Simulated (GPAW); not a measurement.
# Energy-loss spectra of W at finite momentum

What would EELS show for W at finite q?

Method: DFT, PBE, plane-wave PAW (GPAW data sets), scalar-relativistic, RPA, finite momentum transfer, in GPAW 26.7.0.

## (1) The starting structure

The structure is cubic, space group Im-3m (No. 229). Conventional cell: a = 3.165 Å, b = 3.165 Å, c = 3.165 Å, α = 90.00°, β = 90.00°, γ = 90.00°. Nearest to W lie 8 W at 2.74 Å.

## (2) Ground state

The self-consistent density comes first; it also tells whether there is a gap, which decides the occupations and the need for a Drude term.

This step: DFT, PBE, plane-wave PAW (GPAW data sets), scalar-relativistic, ground state (GPAW 26.7.0).

File gs.py:

```python
from ase import Atoms
from ase.dft.bandgap import bandgap
from gpaw import GPAW, PW, FermiDirac

atoms = Atoms(['W'],
              cell=[[-1.582345000000, 1.582345000000, 1.582345000000],
                    [1.582345000000, -1.582345000000, 1.582345000000],
                    [1.582345000000, 1.582345000000, -1.582345000000]],
              scaled_positions=[[0.000000000000, 0.000000000000, 0.000000000000]],
              pbc=[True, True, True])
atoms.calc = GPAW(mode=PW(500), xc='PBE', kpts={'size': (10, 10, 10), 'gamma': True},
                  occupations=FermiDirac(0.05), maxiter=150, txt='gs.txt')
print('energy (eV)', atoms.get_potential_energy())
print('Fermi level (eV)', atoms.calc.get_fermi_level())
print('valence electrons', atoms.calc.get_number_of_electrons())
print('gap (eV)', bandgap(atoms.calc, output=None)[0])
print('direct gap (eV)', bandgap(atoms.calc, direct=True, output=None)[0])
atoms.calc.write('gs.gpw')
```

The run is started by

```
$ OMP_NUM_THREADS=1 python gs.py
```

Numbers of over 12 decimals in the logs are rounded to 6 here.

The program printed:

```text
__  _  _
 | _ |_)|_||  |
 |__||  | ||/\| - 26.7.0

Versions:
  Python: 3.12.14
  ASE:    3.29.0
  Numpy:  2.5.5
  Scipy:  1.18.1
  Libxc:  7.0.0

Input parameters:
  mode=PW(ecut=500.0),
  kpts=MonkhorstPack(size=(10, 10, 10), gamma=True),
  maxiter=150,
  occupations=Occupations(name='fermi-dirac', width=0.05, fixmagmom=False),
  xc=XC(name='PBE')

Diagonalizing LCAO Hamiltonian
Converting LCAO to pw mode

       W

[...]
| band index |      eig [eV] | occ [0-2] |
|          0 |       -59.357 |     2.000 |
|          1 |       -23.185 |     2.000 |
|          2 |       -23.185 |     2.000 |
[...]
|         11 |        41.426 |     0.000 |
|         12 |        41.426 |     0.000 |

No gap
No difference between direct/indirect transitions

--- standard output ---
energy (eV) -11.569582
Fermi level (eV) 14.771352
valence electrons 14.0
gap (eV) 0.0
direct gap (eV) 0.0
[key lines of the parts left out:]
Converged in 7 steps
Free energy:     -11.571761
dipole moment: (-5.904538, -5.904538, -5.904538)  # |e|*Ang
```

It took 4.7 s on 1 thread of AMD EPYC 7R13 (Zen 3), shared host; peak memory 0.13 GiB.

This step gave:

* energy: -11.57 eV
* Fermi energy: 14.77 eV
* electrons: 14

There are states at the Fermi level within the smearing, so the occupations stay smeared.

## (3) Bands for the response

The response needs many more empty bands than the density does.

This step: DFT, PBE, plane-wave PAW (GPAW data sets), scalar-relativistic, bands at fixed density (GPAW 26.7.0).

File nscf.py:

```python
from ase.dft.bandgap import bandgap
from gpaw import GPAW, FermiDirac

calc = GPAW('gs.gpw').fixed_density(kpts={'size': (22, 22, 22), 'gamma': True}, nbands=24, convergence={'bands': 18},
                                    occupations=FermiDirac(0.05), txt='nscf.txt')
print('gap (eV)', bandgap(calc, output=None)[0])
print('direct gap (eV)', bandgap(calc, direct=True, output=None)[0])
print('top band over the Fermi level (eV)', min(calc.get_eigenvalues(kpt=k)[17] for k in range(len(calc.get_ibz_k_points()))) - calc.get_fermi_level())
calc.write('full.gpw', mode='all')
```

The run is started by

```
$ OMP_NUM_THREADS=1 python nscf.py
```

The program printed:

```text
Diagonalizing LCAO Hamiltonian
Converting LCAO to pw mode
convergence criteria:
- Maximum integral of absolute [eigenst]ate change: 4e-08 eV^2 / valence electron
maximum number of iterations: 150

SCF iterations
|iter     |      energy | eigst |  dens |
|iter:   1||             | +2.76 |       |
|iter:   2||             | +0.37 |       |
|iter:   3||             | -2.26 |       |
|iter:   4||             | -4.38 |       |
|iter:   5||             | -6.76 |       |
|iter:   6||             | -7.94c|       |
SCF steps: 6
  __  _  _
 | _ |_)|_||  |
 |__||  | ||/\| - 26.7.0

Versions:
  Python: 3.12.14
  ASE:    3.29.0
  Numpy:  2.5.5
  Scipy:  1.18.1
  Libxc:  7.0.0

Input parameters:
  mode=PW(ecut=500.0),
  convergence={'bands': 18},
  gpts=array([15, 15, 15]),
  kpts=MonkhorstPack(size=(22, 22, 22), gamma=True),
  maxiter=150,
  nbands=24,
  occupations=Occupations(name='fermi-dirac', width=0.05, fixmagmom=False),
  parallel={},
  xc=XC(name='PBE')

--- standard output ---
gap (eV) 0.0
direct gap (eV) 0.0
top band over the Fermi level (eV) 29.034683
```

Run time: 25 s. Hardware: 1 thread; peak memory 0.2 GiB.

## (4) Loss at finite momentum

The inverse dielectric function at finite momentum is what electrons and inelastic X-rays measure.

This step: DFT, PBE, plane-wave PAW (GPAW data sets), scalar-relativistic, RPA, finite momentum transfer (GPAW 26.7.0).

File eels.py:

```python
import numpy as np
from gpaw.response.df import DielectricFunction

df = DielectricFunction('full.gpw', frequencies={'type': 'nonlinear', 'domega0': 0.03, 'omega2': 8},
                        ecut=50,
                        eta=0.15,
                        nbands=18,
                        txt='df.txt')
for i, q_c in enumerate([[0.0454545455, 0.0000000000, 0.0000000000], [0.0909090909, 0.0000000000, 0.0000000000], [0.1363636364, 0.0000000000, 0.0000000000], [0.1818181818, 0.0000000000, 0.0000000000], [0.2727272727, 0.0000000000, 0.0000000000], [0.3636363636, 0.0000000000, 0.0000000000]]):
    df.get_eels_spectrum(xc='RPA', q_c=np.array(q_c), filename=f'eels_{i}.csv')
```

The run is started by

```
$ OMP_NUM_THREADS=1 python eels.py
```

The program printed:

```text
Using integrator: PointIntegrator
NonLinearFrequencyDescriptor(from 0.000 to 113.258 eV, 551 points)
Nonperiodic BCs:  [False False False]
Using integrator: PointIntegrator
NonLinearFrequencyDescriptor(from 0.000 to 113.258 eV, 551 points)
Nonperiodic BCs:  [False False False]
Using integrator: PointIntegrator

Calculating chi0 body with:
    Ground state adapter containing:
    Number of spins: 1
    Number of kpoints: 10648
    Number of irreducible kpoints: 328
    Number of completely occupied states: 6
    Number of partially occupied states: 9

    Linear response parametrization:
    q_c: [0.0454545455, 0.0, 0.0]
    Number of frequency points: 551
    Planewave cutoff: 50.0
    Number of bands: 18
    Number of planewaves: 13
    Broadening (eta): 0.15

Integrating chi0 body.

Symmetries of q_c:
    Direct symmetries (Uq -> q): 4
    Indirect symmetries (TUq -> q): 0
In total 4 allowed symmetries.

2915 groups of equivalent kpoints. 72.623967% reduction.

Integral kind: spectral function
```

Elapsed: 2.1 min, on 1 thread; peak memory 0.19 GiB.

This step gave:

| Property | Result |
| --- | --- |
| centre of weight of the strongest loss peak in the window | 26.08 eV |

The loss function −Im 1/ε(q,E) has structure finer than the step of the table below, so its rows give means over 2 eV, whole bins alone (the curve runs from 0 to 28.9 eV). Peaks (eV: height): q = 0.13 Å⁻¹ 26.1: 4.21; q = 0.26 Å⁻¹ 26.6: 3.85; q = 0.38 Å⁻¹ 25.1: 3.20, 26.6: 3.50; q = 0.51 Å⁻¹ 27.1: 3.08; q = 0.77 Å⁻¹ 28.2: 2.26.

The momentum lies along (0.00, 0.71, 0.71); shown as far as the bands summed reach, 29 eV. The loss function −Im 1/ε(q,E) by energy loss; means over each step:

| energy loss (eV) | q = 0.13 Å⁻¹ | q = 0.26 Å⁻¹ | q = 0.38 Å⁻¹ | q = 0.51 Å⁻¹ | q = 0.77 Å⁻¹ | q = 1.02 Å⁻¹ |
| --- | --- | --- | --- | --- | --- | --- |
| 2 | 0.0334 | 0.0256 | 0.0218 | 0.0201 | 0.0193 | 0.0221 |
| 4 | 0.0481 | 0.0462 | 0.0416 | 0.0405 | 0.0482 | 0.0600 |
| 6 | 0.0479 | 0.0517 | 0.0568 | 0.0612 | 0.0762 | 0.0948 |
| 8 | 0.123 | 0.120 | 0.117 | 0.115 | 0.125 | 0.136 |
| 10 | 0.224 | 0.242 | 0.260 | 0.264 | 0.251 | 0.245 |
| 12 | 0.219 | 0.227 | 0.246 | 0.285 | 0.330 | 0.301 |
| 14 | 0.329 | 0.326 | 0.315 | 0.288 | 0.259 | 0.260 |
| 16 | 0.429 | 0.404 | 0.373 | 0.346 | 0.295 | 0.282 |
| 18 | 0.360 | 0.354 | 0.350 | 0.352 | 0.354 | 0.338 |
| 20 | 0.425 | 0.451 | 0.476 | 0.494 | 0.502 | 0.493 |
| 22 | 0.914 | 0.919 | 0.922 | 0.909 | 0.817 | 0.728 |
| 24 | 1.99 | 1.97 | 1.89 | 1.76 | 1.46 | 1.11 |
| 26 | 3.96 | 3.62 | 3.17 | 2.71 | 2.02 | 1.45 |

## (5) Outcome

| Property | Result |
| --- | --- |
| centre of weight of the strongest loss peak in the window (loss at finite momentum, q = 0.13 per Å) | 26.1 eV |

At q = 0.13 Å⁻¹ the loss function has distinct maxima near 26.1 eV. Heights and fine structure depend on the k-mesh and the broadening typed. Spin-orbit coupling is left out although heavy atoms are present. The window ends at 29 eV, and stronger loss can lie above it. 

[Machine, clock and banner lines and Python warnings are left out of the logs.]

[Logs are printed without paths, hosts, clocks, repeated set-up lines and the standing remarks that a program may print on its own settings, such as how far it seeks lower states.]

[Hosts, paths, dates, database ids (printed as entryN), source tags and the programs' standing remarks are cut or masked in the printed files.]
